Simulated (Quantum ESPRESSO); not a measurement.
# Magnetic state of HoAs from several starts, part 2 of 2

Aim: find out which collinear order of HoAs costs least.

Quantum ESPRESSO 7.5; PBE; plane waves with SSSP 1.3 efficiency PBE potentials, no spin-orbit coupling.

So far, absolute magnetization (μB): step 2 (start 1: ferro +) 3.84.

### 6. A faulty input

Level of this step: PBE with U = 25 eV on Ho f (atomic projectors); plane waves with SSSP 1.3 efficiency PBE potentials, no spin-orbit coupling (Quantum ESPRESSO).

One input was spoiled on purpose, to see how the program answers.

The input, pw.in:

```
&CONTROL
  calculation = 'scf'
  prefix = 'pwscf'
  outdir = './tmp'
  pseudo_dir = './pseudo'
  disk_io = 'nowf'
/
&SYSTEM
  ibrav = 0
  nat = 2
  ntyp = 2
  ecutwfc = 50
  ecutrho = 400
  nbnd = 22
  occupations = 'smearing'
  smearing = 'fd'
  degauss = 0.00734986
  nspin = 2
  starting_magnetization(1) = 0.1905
  starting_magnetization(2) = 0
/
&ELECTRONS
  conv_thr = 4d-09
  electron_maxstep = 100
  mixing_beta = 0.3
/
ATOMIC_SPECIES
Ho    164.9303 Ho.paw.z_21.atompaw.wentzcovitch.v1.2.upf
As     74.9216 As.pbe-n-rrkjus_psl.0.2.UPF
CELL_PARAMETERS angstrom
   0.0000000000    2.8845000000    2.8845000000
   2.8845000000    0.0000000000    2.8845000000
   2.8845000000    2.8845000000    0.0000000000
ATOMIC_POSITIONS crystal
Ho      0.5000000000    0.5000000000    0.5000000000
As      0.0000000000    0.0000000000    0.0000000000
K_POINTS automatic
8 8 8 0 0 0
HUBBARD {atomic}
U Ho-4f 25.0000
```

The run is started by

```sh
$ OMP_NUM_THREADS=1 mpirun -n 2 pw.x -nk 2 -in pw.in > pw.out
```

Output:

```text
[banner, memory and clock lines left out]
Program PWSCF v.7.5 starts

     file Ho.paw.z_21.atompaw.wentzcovitch.v1.2.upf: wavefunction(s)  6S 0P 5D 0D 4F 0F renormalized
     Message from routine setup:
     using ibrav=0 with symmetry is DISCOURAGED, use correct ibrav instead

     bravais-lattice index     =            0
     lattice parameter (alat)  =       7.7088  a.u.
     unit-cell volume          =     323.9203 (a.u.)^3
     number of atoms/cell      =            2
     number of atomic types    =            2
     number of electrons       =        26.00
     number of Kohn-Sham states=           22
     kinetic-energy cutoff     =      50.0000  Ry
     charge density cutoff     =     400.0000  Ry
     scf convergence threshold =      4.0E-09
     mixing beta               =       0.3000
     number of iterations used =            8  plain     mixing
     Exchange-correlation= PBE
                           (   1   4   3   4   0   0   0)
     Hubbard projectors: atomic
     Hubbard parameters of DFT+U (Dudarev formulation) in eV:
     U(Ho-4f) = 25.0000

     Internal variables: lda_plus_u =T, lda_plus_u_kind = 0

     Internal variables: orbital_resolved =F, hub_pot_fix =F, apply_U = F

     [... lines left out ...]
     PseudoPot. # 1 for Ho read from file:
     Ho.paw.z_21.atompaw.wentzcovitch.v1.2.upf
     Pseudo is Projector augmented-wave + core cor, Zval = 21.0

     PseudoPot. # 2 for As read from file:
     As.pbe-n-rrkjus_psl.0.2.UPF
     Pseudo is Ultrasoft + core correction, Zval =  5.0

     atomic species   valence    mass     pseudopotential
     Ho               21.00   164.93030     Ho( 1.00)
     As                5.00    74.92160     As( 1.00)

     Starting magnetic structure
     atomic species   magnetization
     Ho              0.191
     As              0.000

     48 Sym. Ops., with inversion, found

   Cartesian axes

     site n.     atom                  positions (alat units)
         1        Ho     tau(   1) = (   0.7071068   0.7071068   0.7071068  )
         2        As     tau(   2) = (   0.0000000   0.0000000   0.0000000  )

     number of k points=    29  Fermi-Dirac smearing, width (Ry)=  0.0073

     Dense  grid:    43895 G-vectors     FFT dimensions: (  50,  50,  50)

     Smooth grid:    15473 G-vectors     FFT dimensions: (  36,  36,  36)

     Generating pointlists ...
     new r_m :   0.2917 (alat units)  2.2485 (a.u.) for type    1
     new r_m :   0.2917 (alat units)  2.2485 (a.u.) for type    2

     Initial potential from superposition of free atoms

     starting charge      25.9955, renormalised to      26.0000

     STARTING HUBBARD OCCUPATIONS:

     =================== HUBBARD OCCUPATIONS ===================
     ------------------------ ATOM    1 ------------------------
     Tr[ns(  1)] (up, down, total) =   7.00000  3.00000 10.00000
     Atomic magnetic moment for atom   1 =   4.00000
     [... lines left out ...]
     Number of occupied Hubbard levels =   10.0000

     Atomic wfc used for Hubbard projectors are NOT orthogonalized

     Starting wfcs are   36 randomized atomic wfcs
     Checking if some PAW data can be deallocated...

     Self-consistent Calculation

     iteration #  1     ecut=    50.00 Ry     beta= 0.30
     Davidson diagonalization with overlap
     ethr =  1.00E-02,  avg # of iterations =  6.3

     =================== HUBBARD OCCUPATIONS ===================
     ------------------------ ATOM    1 ------------------------
     Tr[ns(  1)] (up, down, total) =   7.01586  3.10430 10.12016
     Atomic magnetic moment for atom   1 =   3.91156
     [... lines left out ...]
     Number of occupied Hubbard levels =   10.1202

     Threshold (ethr) on eigenvalues was too large:
     Diagonalizing with lowered threshold

     Davidson diagonalization with overlap
     ethr =  4.72E-04,  avg # of iterations =  2.6

     total energy              =    -846.36859961 Ry
     estimated scf accuracy    <       0.11999918 Ry

     total magnetization       =     4.03 Bohr mag/cell
     absolute magnetization    =     4.12 Bohr mag/cell

     [... further iterations left out ...]

     iteration # 22     ecut=    50.00 Ry     beta= 0.30
     Davidson diagonalization with overlap
     ethr =  4.25E-11,  avg # of iterations =  2.8

     Magnetic moment per site  (integrated on atomic sphere of radius R)
     atom   1 (R=0.292)  charge= 18.4555  magn=  4.0233
     atom   2 (R=0.292)  charge=  3.8753  magn= -0.0361

     End of self-consistent calculation

     =================== HUBBARD OCCUPATIONS ===================
     ------------------------ ATOM    1 ------------------------
     Tr[ns(  1)] (up, down, total) =   7.01601  3.00647 10.02248
     Atomic magnetic moment for atom   1 =   4.00954
     [... lines left out ...]
     Number of occupied Hubbard levels =   10.0225

     [... lines left out ...]
     the Fermi energy is    11.4975 ev

!    total energy              =    -847.94523576 Ry
     estimated scf accuracy    <          1.6E-09 Ry
     smearing contrib. (-TS)   =      -0.00063900 Ry
     internal energy E=F+TS    =    -847.94459676 Ry

     The total energy is F=E-TS. E is the sum of the following terms:
     one-electron contribution =    -224.91328683 Ry
     hartree contribution      =     118.91850881 Ry
     xc contribution           =     -39.76030418 Ry
     ewald contribution        =    -216.97179552 Ry
     Hubbard energy            =      -0.01911931 Ry
     one-center paw contrib.   =    -485.19859974 Ry

     total magnetization       =     4.02 Bohr mag/cell
     absolute magnetization    =     4.11 Bohr mag/cell

     convergence has been achieved in  22 iterations
```

The job ended after 2.8 min (2 MPI ranks of Arm Neoverse N1, shared host; peak memory 0.61 GiB; 5.5 min of CPU time).

Convergence was reached, yet the input spoils the result.

The fault in the input: an enormous U.

### 7. The states side by side

An order is kept where moments of 0.15 μB or more survive with the typed signs; meshes match where a doubled cell samples the same k points as the first cell.

Orders:

```tsv
start	final state	typed order kept	energy over the lowest (meV a seeded atom)	largest site moment (μB)	net moment (μB a cell of the first run)	mesh matched	CPU time (s)
ferro +	ferromagnetic	yes	0	3.737	3.844	yes	323.3
no spin polarisation	non-magnetic	-	2019	0	0	yes	192.1
```

### 8. The lowest state again, with its states saved

The input, pw.in:

```
&CONTROL
  calculation = 'scf'
  prefix = 'pwscf'
  outdir = './tmp'
  pseudo_dir = './pseudo'
  disk_io = 'low'
/
&SYSTEM
  ibrav = 0
  celldm(1) = 8
  nat = 2
  ntyp = 2
  ecutwfc = 50
  ecutrho = 400
  nbnd = 26
  occupations = 'smearing'
  smearing = 'fd'
  degauss = 0.00734986
  nspin = 2
  starting_magnetization(1) = 0.1905
  starting_magnetization(2) = 0
/
&ELECTRONS
  conv_thr = 4d-09
  electron_maxstep = 150
  mixing_beta = 0.3
/
ATOMIC_SPECIES
Ho    164.9303 Ho.paw.z_21.atompaw.wentzcovitch.v1.2.upf
As     74.9216 As.pbe-n-rrkjus_psl.0.2.UPF
CELL_PARAMETERS alat
   0.0000000000000    0.6813643758104    0.6813643758104
   0.6813643758104    0.0000000000000    0.6813643758104
   0.6813643758104    0.6813643758104    0.0000000000000
ATOMIC_POSITIONS crystal
Ho      0.5000000000    0.5000000000    0.5000000000
As      0.0000000000    0.0000000000    0.0000000000
K_POINTS automatic
8 8 8 0 0 0
```

Output:

```text
     [... lines left out ...]
Program PWSCF v.7.5 starts
     [... lines left out ...]
     number of atoms/cell      =            2
     [... lines left out ...]
     number of electrons       =        26.00
     number of Kohn-Sham states=           26
     kinetic-energy cutoff     =      50.0000  Ry
     charge density cutoff     =     400.0000  Ry
     scf convergence threshold =      4.0E-09
     [... lines left out ...]
     48 Sym. Ops., with inversion, found
     [... lines left out ...]
     number of k points=    29  Fermi-Dirac smearing, width (Ry)=  0.0073
     [... lines left out ...]
     iteration # 15     ecut=    50.00 Ry     beta= 0.30
     [... lines left out ...]
     Magnetic moment per site  (integrated on atomic sphere of radius R)
     atom   1 (R=0.281)  charge= 18.5625  magn=  3.7374
     atom   2 (R=0.281)  charge=  3.8517  magn=  0.0418
     [... lines left out ...]
     the Fermi energy is    10.9765 ev
!    total energy              =    -847.97940974 Ry
     estimated scf accuracy    <          4.0E-09 Ry
     smearing contrib. (-TS)   =      -0.03201525 Ry
     [... lines left out ...]
     total magnetization       =     3.84 Bohr mag/cell
     absolute magnetization    =     3.84 Bohr mag/cell
     convergence has been achieved in  15 iterations
```

Elapsed: 2.1 min, on 2 MPI ranks; peak memory 0.6 GiB.

This step gave:

| Quantity | Value |
| --- | --- |
| smearing term TS | 0.4356 eV |
| magnetization | 3.844 μB |
| absolute magnetization | 3.844 μB |
| final state | ferromagnetic |
| largest moment | 3.737 μB |

### 9. Another way to count moments

projwfc.x projects the saved states on orthogonalised atomic orbitals of the pseudopotential files.

Output:

```text
[banner, memory and clock lines left out]
Program PROJWFC v.7.5 starts

     [... lines left out ...]
     file Ho.paw.z_21.atompaw.wentzcovitch.v1.2.upf: wavefunction(s)  6S 0P 5D 0D 4F 0F renormalized

     IMPORTANT: XC functional enforced from input :
     Exchange-correlation= PBE
                           (   1   4   3   4   0   0   0)
     Any further DFT definition will be discarded
     Please, verify this is what you really want

     G-vector sticks info

     Gaussian broadening (read from input): ngauss,degauss=   0    0.010000

     Calling projwave ....

  Problem Sizes
  natomwfc =           36
  nbnd     =           26
  nkstot   =           58
  npwx     =         1964
  nkb      =           40

     Atomic states used for projection
     (read from pseudopotential files):

     state #   1: atom   1 (Ho ), wfc  1 (l=0 m= 1)
     state #   2: atom   1 (Ho ), wfc  2 (l=0 m= 1)
     state #   3: atom   1 (Ho ), wfc  3 (l=1 m= 1)
     state #   4: atom   1 (Ho ), wfc  3 (l=1 m= 2)
     state #   5: atom   1 (Ho ), wfc  3 (l=1 m= 3)
     state #   6: atom   1 (Ho ), wfc  4 (l=1 m= 1)
     state #   7: atom   1 (Ho ), wfc  4 (l=1 m= 2)
     state #   8: atom   1 (Ho ), wfc  4 (l=1 m= 3)
     state #   9: atom   1 (Ho ), wfc  5 (l=2 m= 1)
     state #  10: atom   1 (Ho ), wfc  5 (l=2 m= 2)
     state #  11: atom   1 (Ho ), wfc  5 (l=2 m= 3)
     state #  12: atom   1 (Ho ), wfc  5 (l=2 m= 4)
     state #  13: atom   1 (Ho ), wfc  5 (l=2 m= 5)
     state #  14: atom   1 (Ho ), wfc  6 (l=2 m= 1)
[...]
state #  21: atom   1 (Ho ), wfc  7 (l=3 m= 3)
     state #  22: atom   1 (Ho ), wfc  7 (l=3 m= 4)
     state #  23: atom   1 (Ho ), wfc  7 (l=3 m= 5)
     state #  24: atom   1 (Ho ), wfc  7 (l=3 m= 6)
     state #  25: atom   1 (Ho ), wfc  7 (l=3 m= 7)
     state #  26: atom   1 (Ho ), wfc  8 (l=3 m= 1)
     state #  27: atom   1 (Ho ), wfc  8 (l=3 m= 2)
     state #  28: atom   1 (Ho ), wfc  8 (l=3 m= 3)
     state #  29: atom   1 (Ho ), wfc  8 (l=3 m= 4)
     state #  30: atom   1 (Ho ), wfc  8 (l=3 m= 5)
     state #  31: atom   1 (Ho ), wfc  8 (l=3 m= 6)
     state #  32: atom   1 (Ho ), wfc  8 (l=3 m= 7)
     state #  33: atom   2 (As ), wfc  1 (l=0 m= 1)
     state #  34: atom   2 (As ), wfc  2 (l=1 m= 1)
     state #  35: atom   2 (As ), wfc  2 (l=1 m= 2)
     state #  36: atom   2 (As ), wfc  2 (l=1 m= 3)

 [... projections of the bands left out ...]

Lowdin Charges:

     Atom #   1: total charge =  20.7494, s =  2.3202, p =  5.9190, d =  2.0140, f = 10.4962
                 spin up      =  12.2559, s =  1.1619,
                 spin up      =  12.2559, p =  2.9648, pz=  0.9883, px=  0.9883, py=  0.9883,
                 spin up      =  12.2559, d =  1.0687, dz2=  0.2905, dxz=  0.1626, dyz=  0.1626, dx2-y2=  0.2905, dxy=  0.1626,
                 spin up      =  12.2559, f =  7.0604, fz3=  1.0017, fxz2=  1.0113, fyz2=  1.0113, fzx2-zy2=  1.0170, fxyz=  1.0043, fx3-3xy2=  1.0074, f3yx2-y3=  1.0074,
                 spin down    =   8.4936, s =  1.1582,
                 spin down    =   8.4936, p =  2.9542, pz=  0.9847, px=  0.9847, py=  0.9847,
                 spin down    =   8.4936, d =  0.9454, dz2=  0.2551, dxz=  0.1451, dyz=  0.1451, dx2-y2=  0.2551, dxy=  0.1451,
                 spin down    =   8.4936, f =  3.4357, fz3=  0.4660, fxz2=  0.4900, fyz2=  0.4900, fzx2-zy2=  0.5044, fxyz=  0.5244, fx3-3xy2=  0.4804, f3yx2-y3=  0.4804,
                 polarization =   3.7623, s =  0.0037, p =  0.0106, d =  0.1233, f =  3.6247
     Atom #   2: total charge =   5.2194, s =  1.4920, p =  3.7273, d =  0.0000, f =  0.0000
                 spin up      =   2.6530, s =  0.7467,
                 spin up      =   2.6530, p =  1.9064, pz=  0.6355, px=  0.6355, py=  0.6355,
                 spin up      =   2.6530, d =  0.0000, dz2=  0.0000, dxz=  0.0000, dyz=  0.0000, dx2-y2=  0.0000, dxy=  0.0000,
                 spin up      =   2.6530, f =  0.0000, fz3=  0.0000, fxz2=  0.0000, fyz2=  0.0000, fzx2-zy2=  0.0000, fxyz=  0.0000, fx3-3xy2=  0.0000, f3yx2-y3=  0.0000,
                 spin down    =   2.5663, s =  0.7454,
                 spin down    =   2.5663, p =  1.8210, pz=  0.6070, px=  0.6070, py=  0.6070,
                 spin down    =   2.5663, d =  0.0000, dz2=  0.0000, dxz=  0.0000, dyz=  0.0000, dx2-y2=  0.0000, dxy=  0.0000,
                 spin down    =   2.5663, f =  0.0000, fz3=  0.0000, fxz2=  0.0000, fyz2=  0.0000, fzx2-zy2=  0.0000, fxyz=  0.0000, fx3-3xy2=  0.0000, f3yx2-y3=  0.0000,
                 polarization =   0.0867, s =  0.0013, p =  0.0854, d =  0.0000, f =  0.0000
     Spilling Parameter:   0.0012
```

It took 6.1 s on 2 MPI ranks; peak memory 0.24 GiB; 12 s of CPU time.

```tsv
atom	moment in the sphere (μB)	Löwdin moment (μB)	Löwdin charge (e)
Ho1	3.737	3.762	20.749
As2	0.042	0.087	5.219
```

### 10. Outcome

| Item | Value |
| --- | --- |
| state of the parallel start | ferromagnetic (from ferro +) |
| largest site moment | 3.74 μB |
| state without moments | 2019 meV a seeded atom higher |

The largest moment reads 3.74 μB in the sphere and 3.76 μB by Löwdin projection; a site moment hangs on how space is shared out. No opposed start converged, so the orders are not ranked. Open 4f shells have many stationary orbital fillings, so the state need not be the lowest, and spin-only moments miss the orbital part. Without a U the 4f states are treated as itinerant, which they seldom are. Energies are free energies at an electronic temperature of 1160 K, which lowers moments and differences where the moments are itinerant.

[Logs and program files are shortened in this print: banners, set-up blocks, solver, clock and traceback lines can be left out without a mark of their own.]

[Logs are printed without paths, hosts, clocks, repeated set-up lines and the standing remarks that a program may print on its own settings, such as how far it seeks lower states.]

[Hosts, paths, dates, database ids (printed as entryN), source tags and the programs' standing remarks are cut or masked in the printed files.]

[Where a cell is said to come from a database of computed structures, the database is the Materials Project.]
